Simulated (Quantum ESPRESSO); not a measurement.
The N K edge of atom 2 in YN (Fm-3m), with 6 Y at 2.44 Å (octahedral, site symmetry m-3m), was computed in 2 ways: excited-electron core hole (neutral cell) and no core hole. Program and functional: Quantum ESPRESSO XSpectra, PBE, Lorentzian half width 0.3 eV up to 4 eV, rising linearly to 2.5 eV at 25 eV; cells of 2 and 12 atoms (the run without a hole in the smaller).

Each run is counted from its own lowest empty level or Fermi level and scaled to a mean of 1 over its first 20 eV.

| E (eV) | run 1 | run 2 |
| --- | --- | --- |
| -2.0 | 0.03 | 0.04 |
| -1.4 | 0.03 | 0.06 |
| -0.8 | 0.04 | 0.08 |
| -0.2 | 0.07 | 0.17 |
| 0.4 | 0.10 | 0.37 |
| 1.0 | 0.21 | 0.65 |
| 1.6 | 0.32 | 0.88 |
| 2.2 | 0.50 | 1.20 |
| 2.8 | 0.56 | 1.42 |
| 3.4 | 0.87 | 1.65 |
| 4.0 | 0.92 | 2.17 |
| 4.6 | 1.04 | 2.03 |
| 5.2 | 1.39 | 1.49 |
| 5.8 | 1.62 | 1.37 |
| 6.4 | 1.74 | 1.30 |
| 7.0 | 1.54 | 1.37 |
| 7.6 | 1.43 | 1.61 |
| 8.2 | 1.37 | 1.66 |
| 8.8 | 1.44 | 1.42 |
| 9.4 | 1.64 | 1.13 |
| 10.0 | 1.78 | 0.99 |
| 10.6 | 1.66 | 0.98 |
| 11.2 | 1.40 | 0.95 |
| 11.8 | 1.27 | 0.86 |
| 12.4 | 1.26 | 0.76 |
| 13.0 | 1.22 | 0.68 |
| 13.6 | 1.09 | 0.64 |
| 14.2 | 0.96 | 0.61 |
| 14.8 | 0.86 | 0.59 |
| 15.4 | 0.79 | 0.54 |
| 16.0 | 0.74 | 0.49 |
| 16.6 | 0.68 | 0.47 |
| 17.2 | 0.61 | 0.49 |
| 17.8 | 0.56 | 0.54 |
| 18.4 | 0.53 | 0.59 |
| 19.0 | 0.54 | 0.64 |
| 19.6 | 0.57 | 0.70 |
| 20.2 | 0.60 | 0.77 |
| 20.8 | 0.63 | 0.86 |
| 21.4 | 0.68 | 0.95 |
| 22.0 | 0.74 | 1.02 |
| 22.6 | 0.81 | 1.06 |
| 23.2 | 0.88 | 1.08 |
| 23.8 | 0.96 | 1.04 |
| 24.4 | 1.02 | 0.97 |
| 25.0 | 1.07 | 0.88 |
| 25.6 | 1.09 | 0.80 |
| 26.2 | 1.06 | 0.72 |
| 26.8 | 1.00 | 0.67 |
| 27.4 | 0.92 | 0.63 |
| 28.0 | 0.84 | 0.60 |
| 28.6 | 0.78 | 0.58 |
| 29.2 | 0.73 | 0.57 |
| 29.8 | 0.69 | 0.56 |
| 30.4 | 0.66 | 0.55 |
| 31.0 | 0.64 | 0.56 |
| 31.6 | 0.63 | 0.56 |

Which run is which?

Run 1: no core hole (area from −2 to 6 eV 4.5, main maxima 6.2 eV (1.80) and 10.0 eV (1.78)). Run 2: excited-electron core hole (neutral cell) (area from −2 to 6 eV 8.0, main maxima 4.3 eV (2.25), 8.0 eV (1.68) and 23.1 eV (1.08)). With each curve scaled to its own mean, the area from −2 to 6 eV with the hole is 8.0 against 4.5, and the centre of weight from −1 to 20 eV moves by -1.5 eV: the hole pulls the absorber's empty states down.

Wall times in the study that this comes from, which may hold more runs than are used here (PBE, YN, cutoff 46 Ry), on shared hosts:

| program | run | atoms | k-mesh | core hole | hardware | wall time |
| --- | --- | --- | --- | --- | --- | --- |
| Quantum ESPRESSO's pw.x | SCF | 2 | 9×9×9 | – | 4 MPI ranks of Intel Xeon 6975P-C (Granite Rapids) | 3.3 s |
| Quantum ESPRESSO's xspectra.x | a stored spectrum broadened anew | 2 | 10×10×10 | – | 1 thread of Intel Xeon 6975P-C (Granite Rapids) | 6.5 s |
| Quantum ESPRESSO's pw.x | SCF | 12 | 5×5×5 | XCH | 4 MPI ranks of Intel Xeon 6975P-C (Granite Rapids) | 68 s |
| Quantum ESPRESSO's xspectra.x | a stored spectrum broadened anew | 12 | 6×5×6 | XCH | 1 thread of Intel Xeon 6975P-C (Granite Rapids) | 4.5 s |

Each time is that of one step. Some steps read the files of earlier runs, which need not all be listed here.

[Hosts, paths, dates, database ids (printed as entryN), source tags and the programs' standing remarks are cut or masked in the printed files.]

[Lists of maxima count a maximum above −3 eV only where it reaches 4 % of the highest in the window and stands out from its surroundings by 2 % of it (1.5 % where it reaches 55 %); shoulders and weaker maxima are passed over, and of the rest the first, up to two pre-edge ones and the few strongest are named.]

[This study's Quantum ESPRESSO runs used version 7.5.]
